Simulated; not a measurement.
# From response functions to U, by hand: EuAl2Ga2

What arithmetic lies between the response of the shell of EuAl2Ga2 and its U?

Main program and level: unnamed code; PBE, U by linear response; plane waves, collinear spin, no spin–orbit coupling.

### 1. Set-up

Symmetry: I4/mmm, No. 139, tetragonal system. Conventional cell: a = 4.272 Å, b = 4.272 Å, c = 10.961 Å, α = 90.00°, β = 90.00°, γ = 90.00°. Nearest to Eu lie 8 Ga at 3.27 Å and 8 Al at 3.47 Å. Al has 4 Ga at 2.60 Å and 4 Al at 3.02 Å and 4 Eu at 3.47 Å nearest. Nearest to Ga lie 1 Ga at 2.50 Å and 4 Al at 2.60 Å and 4 Eu at 3.27 Å. Farther neighbours are not listed.

The cell comes from a database of computed structures, and need not be the one that the compound takes in experiment.

### 2. The response run

File input.yaml:

```yaml
crystal:
  lattice:
    - [-2.136152074, 2.136152074, 5.480605518]
    - [2.136152074, -2.136152074, 5.480605518]
    - [2.136152074, 2.136152074, -5.480605518]
  atoms:
    - { symbol: Eu, position: [0.0, 0.0, 0.0], spin: 7.6 }
    - { symbol: Al, position: [0.75, 0.25, 0.5] }
    - { symbol: Al, position: [0.25, 0.75, 0.5] }
    - { symbol: Ga, position: [0.61412168, 0.61412168, 0.0] }
    - { symbol: Ga, position: [0.38587832, 0.38587832, 0.0] }
magnetization:
  spin_polarized: true
kpoints:
  mp_grid: { grid: [10, 10, 10] }
hamiltonian:
  xc: pbe
  hubbard:
    sites: [{ species: Eu, l: f, u_eff: linear-response }]
    lr: { qmesh: [2, 2, 2] }
scf:
  occupations: { method: fermi_dirac, width: 0.1 }
output:
  eigenvalues: true
```

On the command line:

```sh
dft run input.yaml --threads 2 --pin off --max-ram 5120MiB --backend cpu --events-out ev --progress --plain --runs-dir out
```

Numbers of over 12 decimals in the logs are rounded to 6 here.

The log of the run:

```text
[...]
k-point 0 ↑: bands = [... 21 lower, 7.8856, 7.8956, 7.8956, 7.9312, 7.9312, 9.8758, 9.8873, 10.8268, ... 5 higher]
  k-point 1 ↑: bands = [... 21 lower, 7.8808, 7.8896, 7.9125, 7.9326, 8.0180, 9.2848, 9.8357, 10.8233, ... 5 higher]
  k-point 2 ↑: bands = [... 21 lower, 7.8691, 7.9081, 7.9179, 7.9340, 8.0090, 8.6059, 8.6463, 12.2487, ... 5 higher]
  k-point 101 ↓: bands = [... 21 lower, 11.2129, 11.2129, 11.4968, 13.1177, 13.4843, 14.6428, 14.6428, 14.6817, ... 5 higher]
Occupation matrices written to <dir>
[key lines of the parts left out:]
SCF converged after 18 iterations
Magnetization: 7.0996 μB (28.0498 up, 20.9502 down)
Free energy (F): -17409.290426 eV
Fermi energy:    10.327027 eV
```

Run time: 12 min. Hardware: 2 threads of Arm Neoverse V1, shared host; peak memory 2.9 GiB.

The cell holds one Eu shell, so at each wavevector the bare response χ₀ and the screened one χ are single numbers (electrons per eV of shift):

| q (fractions) | weight | χ₀ | χ |
| --- | --- | --- | --- |
| 0 0 0 | 0.125 | -0.5426 | -0.1282 |
| 0 0 -0.5 | 0.25 | -0.7582 | -0.1273 |
| 0 -0.5 0 | 0.5 | -0.7519 | -0.1274 |
| -0.5 -0.5 -0.5 | 0.125 | -0.7514 | -0.1271 |

### 3. U from the wavevectors

In the supercell that the mesh stands for, the matrices χ₀ and χ are diagonal in q. The on-site element of χ₀⁻¹ − χ⁻¹ is then the weighted mean of 1/χ₀(q) − 1/χ(q):

| q | 1/χ₀ | 1/χ | difference (eV) | × weight |
| --- | --- | --- | --- | --- |
| 0 0 0 | -1.843 | -7.800 | 5.957 | 0.745 |
| 0 0 -0.5 | -1.319 | -7.855 | 6.537 | 1.634 |
| 0 -0.5 0 | -1.330 | -7.849 | 6.519 | 3.260 |
| -0.5 -0.5 -0.5 | -1.331 | -7.868 | 6.537 | 0.817 |

The sum is U = 6.46 eV.

### 4. Results

```yaml
u_by_hand: 6.46 eV
the_program_s_plain_matrix_element: 6.46 eV
the_u_that_it_reports: 6.47 eV
```

In words: The hand sum gives 6.46 eV against the program's plain element of 6.46 eV. The point q = 0 alone, where all images are shifted together, would give 5.96 eV. Inverting the averaged responses instead, 1/⟨χ₀⟩ − 1/⟨χ⟩ = 6.47 eV, leaves out how a shift on one site moves its neighbours. U belongs to the state on which the response was measured and to the projectors (the default); the state printed in the log is the closing SCF at the computed U.

1 further run of the session is left out of this account and of its counts and ranges: runs hit by known faults of a program or its files, repeats, responses too ill-conditioned to give a U, cells squeezed past sense, harmless faults, or fits whose shells could not be counted again from the structure.

[Logs and program files are shortened in this print: banners, set-up blocks, solver, clock and traceback lines can be left out without a mark of their own.]

[Logs are printed without paths, hosts, clocks, repeated set-up lines and the standing remarks that a program may print on its own settings, such as how far it seeks lower states.]

[Hosts, paths, dates, database ids (printed as entryN), source tags and the programs' standing remarks are cut or masked in the printed files.]

[Where a cell is said to come from a database of computed structures, the database is the Materials Project.]
